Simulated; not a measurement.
# Tuning the hybrid under G0W0: GaAs (F-43m), part 2 of 2

Wanted: the sensitivity of G0W0 for GaAs (F-43m) to the exact-exchange fraction.

G0W0 on a series of starts, plane waves, PAW. Known limits of the many-body steps: not at the basis limit; mesh may overstate the screening; no spin-orbit coupling; coarse k mesh.

So far. Step 5 (Start PBE with 40 % screened exact exchange): Against the run with 6×6×6 mesh, 188 empty bands, screening to 150 eV, PAW set soft_1 files on PBE with 35 % screened exact exchange, the gap moves by +0.09 eV, while the start moved by +0.21 eV.

## 6. Start PBE with 60 % screened exact exchange

This step: G0W0 on PBE, screened, (fraction 0.6, omega 0.2078 1/A), plane waves, PAW; PAW set soft_1.

File input.yaml:

```yaml
crystal:
  lattice:
    - [0.0, 2.82685, 2.82685]
    - [2.82685, 0.0, 2.82685]
    - [2.82685, 2.82685, 0.0]
  atoms:
    - { symbol: Ga, position: [0.0, 0.0, 0.0] }
    - { symbol: As, position: [0.25, 0.25, 0.25] }
kpoints:
  mp_grid: { grid: [6, 6, 6] }
hamiltonian:
  xc:
    exchange: pbe
    correlation: pbe
    exx: { coeff: 0.6, omega: 0.2078 }
  pseudopotentials: { kind: paw, paw: { folder: soft_1 } }
scf:
  occupations: { method: fixed }
gw:
  n_empty_bands: 188
  ecut_chi: 150.0
  qp_bands: [v2, c2]
  qp_kpoints: band_edges
  screening: { model: contour_deformation }
```

On the command line:

```sh
> dft run input.yaml --threads 3 --pin off --max-ram 92160MiB --backend cuda --events-out ev --progress --plain --runs-dir out --devices 1 --max-vram 13GiB
```

Numbers of over 12 decimals in the logs are rounded to 6 here.

The program printed:

```text
GPUs: using 1 of 1 available (devices: 1).
[...]
GPU FFT provider: cuFFT
GPU libraries: cuBLAS 13.8.2, cuFFT 12.4.0, cuSOLVER 12.3.4
Crystal: 2 atoms, lattice volume = 45.179 Å³
Basis set: ecut = 420 eV, 893 PW (Γ)
Bands: 18, of which v1, the nominal top of the filled ones, is band 14 counted from 1 (13 counted from 0)
Symmetry: 24 space group operations
[...]
k-points: 16 of 216 (time reversal used)
[...]
1    15     10.6640    -9.3570    -3.7648   -12.7603  0.8276    10.3034    10.3025  root
     1    16     13.2511    -7.3885    -4.0080   -10.9688  0.8163    12.8252    12.8235  root
[...]
12    13      3.6639   -15.6502     1.5751   -14.4734  0.8014     4.0605     4.0622  root
    12    14      3.6639   -15.6502     1.5751   -14.4734  0.8014     4.0605     4.0622  root
    12    15      9.8555    -6.1919    -3.4973    -9.4218  0.8360     9.5886     9.5881  root
    12    16     10.2268    -7.3144    -3.5374   -10.5939  0.8325     9.9693     9.9688  root
[key lines of the parts left out:]
Free energy (F): -8644.405501 eV
Fermi energy:    6.867742 eV
```

Elapsed: 43 s, on 1 × NVIDIA H100 80GB HBM3 (shared by 6 runs) with 3 threads of AMD EPYC 7R13 (Zen 3), shared host; peak memory 1.5 GiB; 54 s of CPU time.

Numbers from this step:

```
bands summed                                 : 202
RPA ε∞ on this mesh (eigenvalues)            : 7.155, 7.155, 7.155
plane waves in the screening matrix          : 169
G0W0 gap on the mesh                         : 2.357 eV
k of the valence top                         : 0, 0, 0
k of the conduction bottom                   : 0, 0, 0
starting gap on the mesh                     : 2.907 eV
least direct G0W0 gap on the computed points : 2.357 eV
```

Against the run with 6×6×6 mesh, 188 empty bands, screening to 150 eV, PAW set soft_1 files on PBE with 40 % screened exact exchange, the gap moves by +0.35 eV, while the start moved by +0.88 eV.

## 7. Start PBE with 90 % screened exact exchange

This step: G0W0 on PBE, screened, (fraction 0.9, omega 0.2078 1/A), plane waves, PAW; PAW set soft_1.

Changes to input.yaml since step 6:

```diff
@@ -14,3 +14,3 @@
     correlation: pbe
-    exx: { coeff: 0.6, omega: 0.2078 }
+    exx: { coeff: 0.9, omega: 0.2078 }
   pseudopotentials: { kind: paw, paw: { folder: soft_1 } }
```

The program printed:

```text
GPUs: using 1 of 1 available (devices: 1).
[...]
GPU FFT provider: cuFFT
GPU libraries: cuBLAS 13.8.2, cuFFT 12.4.0, cuSOLVER 12.3.4
Crystal: 2 atoms, lattice volume = 45.179 Å³
Basis set: ecut = 420 eV, 893 PW (Γ)
Bands: 18, of which v1, the nominal top of the filled ones, is band 14 counted from 1 (13 counted from 0)
Symmetry: 24 space group operations
[...]
k-points: 16 of 216 (time reversal used)
[...]
1    15     11.3209    -8.8019    -3.6523   -11.7590  0.8469    10.6283    10.6256  root
     1    16     13.7868    -7.1260    -3.7949   -10.2266  0.8382    13.0960    13.0926  root
[...]
12    13      2.8240   -15.6531     1.4114   -15.2771  0.8247     3.8518     3.8595  root
    12    14      2.8240   -15.6531     1.4114   -15.2771  0.8247     3.8518     3.8595  root
    12    15     10.1094    -5.9033    -3.3698    -8.9402  0.8545     9.7771     9.7764  root
    12    16     10.5787    -6.9592    -3.4049    -9.9793  0.8519    10.1946    10.1938  root
[key lines of the parts left out:]
Free energy (F): -8647.095109 eV
Fermi energy:    6.251314 eV
```

Wall time 43 s (1 × NVIDIA H100 80GB HBM3 (shared by 6 runs) with 3 threads); peak memory 1.5 GiB; 57 s of CPU time.

This step gave:

| Quantity | Value |
| --- | --- |
| bands summed | 202 |
| RPA ε∞ on this mesh (eigenvalues) | 5.427, 5.427, 5.427 |
| plane waves in the screening matrix | 169 |
| G0W0 gap on the mesh | 2.880 eV |
| k of the valence top | 0, 0, 0 |
| k of the conduction bottom | 0, -0.5, -0.5 |
| starting gap on the mesh | 3.858 eV |
| least direct G0W0 gap on the computed points | 2.885 eV |

Against the run with 6×6×6 mesh, 188 empty bands, screening to 150 eV, PAW set soft_1 files on PBE with 60 % screened exact exchange, the gap moves by +0.52 eV, while the start moved by +0.95 eV.

## 8. The series

All with 6×6×6 mesh, 188 empty bands, screening to 150 eV, PAW set soft_1 files. The hybrids mix exact exchange into PBE, at short range alone; the row at zero is PBE. Times are wall times on 1 × NVIDIA H100 80GB HBM3 (shared by 6 runs) with 3 threads of AMD EPYC 7R13 (Zen 3), shared host. The host was busy with other work, so they are no guide to cost.

```
exact-exchange fraction  starting gap (eV)  G0W0 gap (eV)  shift (eV)  mean RPA ε∞  time
                      0               0.52           1.23       +0.72        50.13  25 s
                   0.15               1.04           1.56       +0.51        16.92  62 s
                   0.35               1.82           1.92       +0.10        10.11  37 s
                    0.4               2.03           2.01       −0.02         9.30  31 s
                    0.6               2.91           2.36       −0.55         7.16  43 s
                    0.9               3.86           2.88       −0.98         5.43  43 s
```

The parts of the quasiparticle energy at the two band edges (eV; QP = start + Σx + Σc − Vxc):

```
                                  run               edge  start      Σx     Σc     Vxc     Z    QP
                                  PBE        valence top   7.93  -16.87   1.04  -15.32  0.75  7.43
                                  PBE  conduction bottom   8.45  -12.04  -3.79  -16.05  0.76  8.66
PBE with 90 % screened exact exchange        valence top   6.25  -16.60   0.81  -16.44  0.84  6.90
PBE with 90 % screened exact exchange  conduction bottom  10.11   -5.90  -3.37   -8.94  0.85  9.78
```

For a hybrid start, Vxc holds its share of exact exchange.

## 9. What came out

```json
{
 "PBE": "start 0.52 eV, G0W0 1.23 eV",
 "PBE with 15 % screened exact exchange": "start 1.04 eV, G0W0 1.56 eV",
 "PBE with 35 % screened exact exchange": "start 1.82 eV, G0W0 1.92 eV",
 "PBE with 40 % screened exact exchange": "start 2.03 eV, G0W0 2.01 eV",
 "PBE with 60 % screened exact exchange": "start 2.91 eV, G0W0 2.36 eV",
 "PBE with 90 % screened exact exchange": "start 3.86 eV, G0W0 2.88 eV",
 "known limits": "not at the basis limit; mesh may overstate the screening; no spin-orbit coupling; coarse k mesh"
}
```

What this shows: From 0 to 0.9 the starting gap changes by +3.34 eV and the G0W0 gap by +1.65 eV, while the mean ε∞ goes from 50.13 to 5.43. Between PBE with 60 % screened exact exchange and PBE with 90 % screened exact exchange the G0W0 conduction edge passes to a state of another character (Σx -10.7 against -5.9 eV), so the series joins unlike states. Near the crossing the other state may lie outside the window of levels solved, and the gap is then an upper bound. Against experiment, by G0W0@PBE: the direct gap of 1.23 eV lies −0.28 eV from the measured 1.51 eV (exciton, 77 K, 2020); the direct gap of 1.23 eV lies −0.18 eV from the measured 1.412 ± 0.01 eV (direct, 300 K, 2008); the direct gap of 1.23 eV lies −0.19 eV from the measured 1.42 eV (direct, 300 K, 2004); the direct gap of 1.23 eV lies −0.18 eV from the measured 1.418 ± 0.005 eV (direct, 300 K, 2008). An exciton line or allowed optical edge lies below the quasiparticle gap by the binding energy; a forbidden edge can push the onset above it. The fundamental gap at the top of the series is 2.88 eV. These are gaps on a coarse mesh. The calculation has static nuclei and no excitons; a measured gap holds zero-point and thermal motion, which mostly lowers it. Bands and cutoff are finite, so the gap is not at the basis limit. The miss can reach some tenths of an eV and take either sign; the mesh is an error of its own. The 6×6×6 mesh is coarse for this cell (its supercell is 24 Å along the shortest edge). The RPA ε∞ on it, from the PBE start, is 50.13; such meshes misread the long-range screening, most where the gap is narrow. For the PBE start: The RPA ε∞ on this mesh reaches over 25; with a narrow direct gap a coarse mesh can overstate it, and the correction is then too small. The many-body steps are scalar-relativistic: spin-orbit coupling is not in them.

[Paths, hosts, dates, memory and timing lines, banners, echoed tables and standing remarks are left out of the program output.]

[Logs are printed without paths, hosts, clocks, repeated set-up lines and the standing remarks that a program may print on its own settings, such as how far it seeks lower states.]

[Runs of the session that timed out or met a known fault of the program may be left out.]

[Cells called generated may have been cut or substituted from an entry of the Crystallography Open Database or the Materials Project.]

[Hosts, paths, dates, database ids (printed as entryN), source tags and the programs' standing remarks are cut or masked in the printed files.]
